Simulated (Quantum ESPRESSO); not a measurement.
# BaF2 (Frankdicksonite): phonons by level of theory

How much do the vibrations of BaF2 (Frankdicksonite) move from one level of theory to another?

Program: Quantum ESPRESSO 7.5. Level of theory: DFT LDA, scalar-relativistic, plane waves, PseudoDojo norm-conserving pseudopotentials. Results are calculated unless marked as measured.

### 1. The structure

It takes space group Fm-3m (No. 225, cubic). Conventional cell: a = 6.200 Å, b = 6.200 Å, c = 6.200 Å, α = 90.00°, β = 90.00°, γ = 90.00°. Ba has 8 F at 2.68 Å nearest. Nearest to F lie 4 Ba at 2.68 Å. Farther neighbours and most contacts between anions are not listed.

### 2. A first look

Before anything dear is run, a loose run with smearing shows whether this is a metal and how far the cell is from rest.

The input, probe.in:

```
&CONTROL
  calculation = 'scf'
  prefix      = 'x'
  outdir      = './tmp'
  pseudo_dir  = './pseudo'
  tprnfor     = .true.
  tstress     = .true.
  verbosity   = 'high'
/
&SYSTEM
  ibrav       = 0
  nat         = 3
  ntyp        = 2
  ecutwfc     = 84.0
  occupations = 'smearing'
  smearing    = 'gaussian'
  degauss     = 0.01
/
&ELECTRONS
  conv_thr         = 1.0d-07
  mixing_beta      = 0.7
  electron_maxstep = 100
/
ATOMIC_SPECIES
 Ba    137.3270  Ba.upf
 F      18.9984  F.upf
CELL_PARAMETERS angstrom
    -3.100050000    0.000000000    3.100050000
     0.000000000    3.100050000    3.100050000
    -3.100050000    3.100050000    0.000000000
ATOMIC_POSITIONS crystal
 Ba     0.000000000   0.000000000   0.000000000
 F      0.750000000   0.750000000   0.750000000
 F      0.250000000   0.250000000   0.250000000
K_POINTS automatic
 6 6 6 0 0 0
```

Launch:

```sh
$ OMP_NUM_THREADS=1 mpirun -n 4 pw.x -nk 4 -in probe.in > probe.out
```

The log of the run:

```text
[banners, grids, parts of the stress and lines that vanish by symmetry left out]
Program PWSCF v.7.5
     Message from routine setup:
     using ibrav=0 with symmetry is DISCOURAGED, use correct ibrav instead
[...]
kinetic-energy cutoff     =      84.0000  Ry
     charge density cutoff     =     336.0000  Ry
     scf convergence threshold =      1.0E-07
[...]
Exchange-correlation= SLA  PW   NOGX NOGC
                           (   1   4   0   0   0   0   0)
[...]
48 Sym. Ops., with inversion, found
[...]
(     0          1          0      )
                  (     0          0          1      )
[...]
(  0.0000000  1.0000000  0.0000000 )
                  ( -0.0000000 -0.0000000  1.0000000 )
[...]
(     1          0         -1      )
                  (     0          0         -1      )
[...]
(     0          1         -1      )
                  (     0          1          0      )
[...]
( -1.0000000  0.0000000  0.0000000 )
                  (  0.0000000  1.0000000 -0.0000000 )
[...]
number of k points=    16  Gaussian smearing, width (Ry)=  0.0100
[...]
End of self-consistent calculation
[...]
the Fermi energy is     6.7381 ev
!    total energy              =    -155.16443635 Ry
[...]
convergence has been achieved in   8 iterations
[...]
atom    1 type  1   force =     0.00000000    0.00000000    0.00000000
     atom    2 type  2   force =     0.00000000   -0.00000000    0.00000000
     atom    3 type  2   force =    -0.00000000    0.00000000   -0.00000000
[...]
Total force =     0.000000     Total SCF correction =     0.000000
[...]
total   stress  (Ry/bohr**3)                   (kbar)     P=      -41.50
[...]
XML data file, charge density, pseudopotentials, collected wavefunctions

   JOB DONE.
```

The job ended after 4.7 s (4 MPI ranks of Intel Xeon Platinum 8375C at 2.90GHz (Ice Lake), shared host).

This step gave:

```
volume per atom   : 19.86 Å³
pressure          : -4.15 GPa
gap on the k-mesh : 6.451 eV
```

A gap of 6.5 eV opens on this mesh, so the crystal is taken as an insulator; the start stands at -4.2 GPa.

### 3. Relaxing the cell and atoms

The relaxation runs at a cutoff a fifth above that of the response, since stress converges more slowly with the basis than frequencies do. Forces and stress are brought to rest with tight thresholds.

The input, relax.in:

```
&CONTROL
  calculation   = 'vc-relax'
  prefix        = 'x'
  outdir        = './tmp'
  pseudo_dir    = './pseudo'
  tprnfor       = .true.
  tstress       = .true.
  forc_conv_thr = 2.0d-05
  etot_conv_thr = 1.0d-07
  nstep         = 40
/
&SYSTEM
  ibrav       = 0
  nat         = 3
  ntyp        = 2
  ecutwfc     = 101
  occupations = 'fixed'
  nbnd        = 14
/
&ELECTRONS
  conv_thr         = 1.0d-11
  mixing_beta      = 0.7
  electron_maxstep = 100
/
&IONS
/
&CELL
  press_conv_thr = 0.2
/
ATOMIC_SPECIES
 Ba    137.3270  Ba.upf
 F      18.9984  F.upf
CELL_PARAMETERS angstrom
    -3.100050000    0.000000000    3.100050000
     0.000000000    3.100050000    3.100050000
    -3.100050000    3.100050000    0.000000000
ATOMIC_POSITIONS crystal
 Ba     0.000000000   0.000000000   0.000000000
 F      0.750000000   0.750000000   0.750000000
 F      0.250000000   0.250000000   0.250000000
K_POINTS automatic
 6 6 6 0 0 0
```

Launch:

```sh
$ OMP_NUM_THREADS=1 mpirun -n 4 pw.x -nk 4 -in relax.in > relax.out
```

The log of the run:

```text
[banners, grids, parts of the stress and lines that vanish by symmetry left out]
[banner, memory and clock lines left out]
Program PWSCF v.7.5

[...]
kinetic-energy cutoff     =     101.0000  Ry
     charge density cutoff     =     404.0000  Ry
     scf convergence threshold =      1.0E-11
[...]
energy convergence thresh.=      1.0E-07
     force convergence thresh. =      2.0E-05
     press convergence thresh. =      2.0E-01
     Exchange-correlation= SLA  PW   NOGX NOGC
                           (   1   4   0   0   0   0   0)
[...]
48 Sym. Ops., with inversion, found
[...]
number of k points=    16
[...]
End of self-consistent calculation
[...]
highest occupied, lowest unoccupied level (ev):     2.7696    9.2207
!    total energy              =    -155.16447960 Ry
[...]
convergence has been achieved in  12 iterations
[...]
atom    1 type  1   force =    -0.00000000   -0.00000000   -0.00000000
     atom    2 type  2   force =    -0.00000000    0.00000000    0.00000000
     atom    3 type  2   force =     0.00000000   -0.00000000   -0.00000000
     Total force =     0.000000     Total SCF correction =     0.000000
[...]
total   stress  (Ry/bohr**3)                   (kbar)     P=      -41.53
[...]
number of bfgs steps    =   0
[...]
CELL_PARAMETERS (angstrom)
[...]
ATOMIC_POSITIONS (crystal)
Ba               0.0000000000       -0.0000000000        0.0000000000
F                0.7500000000        0.7500000000        0.7500000000
F                0.2500000000        0.2500000000        0.2500000000
[...]
New effective cutoffs (rho, wfc):  409.24  102.44
[...]
End of self-consistent calculation
[...]
highest occupied, lowest unoccupied level (ev):     2.9678    9.5112
!    total energy              =    -155.16654687 Ry
[...]
convergence has been achieved in   8 iterations
[...]
atom    1 type  1   force =    -0.00000000   -0.00000000   -0.00000000
     atom    2 type  2   force =     0.00000000    0.00000000   -0.00000000
     atom    3 type  2   force =     0.00000000    0.00000000    0.00000000
     Total force =     0.000000     Total SCF correction =     0.000000
[...]
total   stress  (Ry/bohr**3)                   (kbar)     P=      -30.17
[...]
number of bfgs steps    =   1
[...]
CELL_PARAMETERS (angstrom)
[...]
ATOMIC_POSITIONS (crystal)
Ba               0.0000000000       -0.0000000000        0.0000000000
[...]
New effective cutoffs (rho, wfc):  418.10  104.66
[...]
End of self-consistent calculation
[...]
highest occupied, lowest unoccupied level (ev):     3.2796    9.9631
!    total energy              =    -155.16829443 Ry
[...]
convergence has been achieved in   9 iterations
[...]
atom    1 type  1   force =    -0.00000000   -0.00000000    0.00000000
     atom    2 type  2   force =    -0.00000000    0.00000000   -0.00000000
     atom    3 type  2   force =     0.00000000    0.00000000    0.00000000
     Total force =     0.000000     Total SCF correction =     0.000000
[...]
total   stress  (Ry/bohr**3)                   (kbar)     P=      -10.47
[...]
number of bfgs steps    =   2
[...]
CELL_PARAMETERS (angstrom)
[...]
ATOMIC_POSITIONS (crystal)
[...]
New effective cutoffs (rho, wfc):  422.78  105.83
[...]
End of self-consistent calculation
[...]
highest occupied, lowest unoccupied level (ev):     3.4471   10.2033
!    total energy              =    -155.16850048 Ry
[...]
convergence has been achieved in   9 iterations
[...]
atom    1 type  1   force =     0.00000000    0.00000000    0.00000000
     atom    2 type  2   force =     0.00000000    0.00000000    0.00000000
     atom    3 type  2   force =    -0.00000000   -0.00000000    0.00000000
     Total force =     0.000000     Total SCF correction =     0.000000
[...]
total   stress  (Ry/bohr**3)                   (kbar)     P=        1.04
[...]
number of bfgs steps    =   3
[...]
CELL_PARAMETERS (angstrom)
[...]
ATOMIC_POSITIONS (crystal)
[...]
New effective cutoffs (rho, wfc):  422.36  105.72
[...]
End of self-consistent calculation
[...]
highest occupied, lowest unoccupied level (ev):     3.4319   10.1816
!    total energy              =    -155.16850241 Ry
[...]
convergence has been achieved in   6 iterations
[...]
atom    1 type  1   force =     0.00000000    0.00000000   -0.00000000
     atom    2 type  2   force =    -0.00000000    0.00000000    0.00000000
     atom    3 type  2   force =     0.00000000   -0.00000000   -0.00000000
     Total force =     0.000000     Total SCF correction =     0.000000
[...]
total   stress  (Ry/bohr**3)                   (kbar)     P=       -0.03
[...]
number of bfgs steps    =   4
[...]
small trust_radius: resetting bfgs history
[...]
CELL_PARAMETERS (angstrom)
[...]
ATOMIC_POSITIONS (crystal)
[...]
New effective cutoffs (rho, wfc):  422.36  105.72
[...]
End of self-consistent calculation
[...]
highest occupied, lowest unoccupied level (ev):     3.4321   10.1818
!    total energy              =    -155.16850241 Ry
[...]
convergence has been achieved in   3 iterations
[...]
atom    1 type  1   force =    -0.00000000   -0.00000000   -0.00000000
     atom    2 type  2   force =    -0.00000000    0.00000000   -0.00000000
     atom    3 type  2   force =    -0.00000000   -0.00000000    0.00000000
     Total force =     0.000000     Total SCF correction =     0.000000
[...]
total   stress  (Ry/bohr**3)                   (kbar)     P=       -0.02
[...]
bfgs converged in   6 scf cycles and   5 bfgs steps
[...]
End of BFGS Geometry Optimization
     Final enthalpy           =    -155.1685024130 Ry
     File ./tmp/x.bfgs deleted, as requested
[...]
CELL_PARAMETERS (angstrom)
[...]
ATOMIC_POSITIONS (crystal)
[...]
F                0.7500000000        0.7500000000        0.7500000000
F                0.2500000000        0.2500000000        0.2500000000
[...]
Final scf calculation at the relaxed structure.
[...]
kinetic-energy cutoff     =     101.0000  Ry
     charge density cutoff     =     404.0000  Ry
     scf convergence threshold =      1.0E-13
[...]
press convergence thresh. =      2.0E-01
     Exchange-correlation= SLA  PW   NOGX NOGC
                           (   1   4   0   0   0   0   0)
[...]
48 Sym. Ops., with inversion, found
[...]
number of k points=    16
[...]
End of self-consistent calculation
[...]
highest occupied, lowest unoccupied level (ev):     3.4321   10.1818
!    total energy              =    -155.16849341 Ry
[...]
convergence has been achieved in  12 iterations
[...]
atom    1 type  1   force =    -0.00000000   -0.00000000    0.00000000
     atom    2 type  2   force =    -0.00000000   -0.00000000    0.00000000
     atom    3 type  2   force =     0.00000000    0.00000000   -0.00000000
     Total force =     0.000000     Total SCF correction =     0.000000
[...]
total   stress  (Ry/bohr**3)                   (kbar)     P=       -0.06
[...]
XML data file, charge density, pseudopotentials, collected wavefunctions
```

Wall time 34 s (4 MPI ranks); 2.2 min of CPU time.

Relaxation path:

```tsv
step	energy less that of the first step (eV)	largest force (eV/Å)	pressure (GPa)	volume (Å³)
1	0.0000	0.0000	-4.15	59.58
2	-0.0281	0.0000	-3.02	58.33
3	-0.0519	0.0000	-1.05	56.49
4	-0.0547	0.0000	0.10	55.55
5	-0.0547	0.0000	0.00	55.64
6	-0.0547	0.0000	0.00	55.63
7	-0.0546	0.0000	-0.01	55.63
```

```tsv
conventional cell, symmetrised	before	after	change
a (Å)	6.200	6.060	-2.3 %
b (Å)	6.200	6.060	-2.3 %
c (Å)	6.200	6.060	-2.3 %
volume (Å³/atom)	19.86	18.54	-6.6 %
```

The relaxed structure:

```
Ba F
1.0
    -3.02997    0.00000    3.02997
     0.00000    3.02997    3.02997
    -3.02997    3.02997    0.00000
Ba F
1 2
Direct
  0.00000 0.00000 0.00000
  0.75000 0.75000 0.75000
  0.25000 0.25000 0.25000
```

The last row of the table of steps is pw.x's closing run on a basis chosen anew for the final cell, so its energy can jump.

Numbers from this step:

| Property | Result |
| --- | --- |
| volume per atom | 18.54 Å³ |
| pressure | -0.006000 GPa |
| gap on the k-mesh | 6.750 eV |

The volume changes by -6.6 % from the cell with which this run began.

### 4. Ground state

Perturbation theory inherits every error of the wavefunctions, so the threshold is set near the limit of the arithmetic. With a gap, occupations are fixed, which also allows the response to an electric field.

The input, scf.in:

```
&CONTROL
  calculation = 'scf'
  prefix      = 'x'
  outdir      = './tmp'
  pseudo_dir  = './pseudo'
  tprnfor     = .true.
  tstress     = .true.
/
&SYSTEM
  ibrav       = 0
  nat         = 3
  ntyp        = 2
  ecutwfc     = 84.0
  occupations = 'fixed'
  nbnd        = 14
/
&ELECTRONS
  conv_thr         = 1.0d-12
  mixing_beta      = 0.7
  electron_maxstep = 100
/
ATOMIC_SPECIES
 Ba    137.3270  Ba.upf
 F      18.9984  F.upf
CELL_PARAMETERS angstrom
    -3.029968066    0.000000000    3.029968066
     0.000000000    3.029968066    3.029968066
    -3.029968066    3.029968066    0.000000000
ATOMIC_POSITIONS crystal
 Ba     0.000000000   0.000000000   0.000000000
 F      0.750000000   0.750000000   0.750000000
 F      0.250000000   0.250000000   0.250000000
K_POINTS automatic
 8 8 8 0 0 0
```

Launch:

```sh
$ OMP_NUM_THREADS=1 mpirun -n 4 pw.x -nk 4 -in scf.in > scf.out
```

The log of the run:

```text
[banners, grids, parts of the stress and lines that vanish by symmetry left out]
[banner, memory and clock lines left out]
Program PWSCF v.7.5

[...]
kinetic-energy cutoff     =      84.0000  Ry
     charge density cutoff     =     336.0000  Ry
     scf convergence threshold =      1.0E-12
[...]
Exchange-correlation= SLA  PW   NOGX NOGC
                           (   1   4   0   0   0   0   0)
[...]
48 Sym. Ops., with inversion, found
[...]
number of k points=    29
[...]
End of self-consistent calculation
[...]
highest occupied, lowest unoccupied level (ev):     3.4697   10.1818
!    total energy              =    -155.16845011 Ry
[...]
convergence has been achieved in  13 iterations
[...]
atom    1 type  1   force =     0.00000000    0.00000000   -0.00000000
     atom    2 type  2   force =    -0.00000000   -0.00000000    0.00000000
     atom    3 type  2   force =     0.00000000   -0.00000000   -0.00000000
     Total force =     0.000000     Total SCF correction =     0.000000
[...]
total   stress  (Ry/bohr**3)                   (kbar)     P=       -0.08
[...]
XML data file, charge density, pseudopotentials, collected wavefunctions
```

It took 10 s on 4 MPI ranks.

Read from the output:

```
pressure          : -0.008 GPa
gap on the k-mesh : 6.712 eV
```

The cell stands at -0.008 GPa, close enough for phonons.

(Continued in part 2 of 4.)

[Host names and launcher messages were left out of these logs when they were recorded.]

[Logs are printed without paths, hosts, clocks, repeated set-up lines and the standing remarks that a program may print on its own settings, such as how far it seeks lower states.]

[Hosts, paths, dates, database ids (printed as entryN), source tags and the programs' standing remarks are cut or masked in the printed files.]
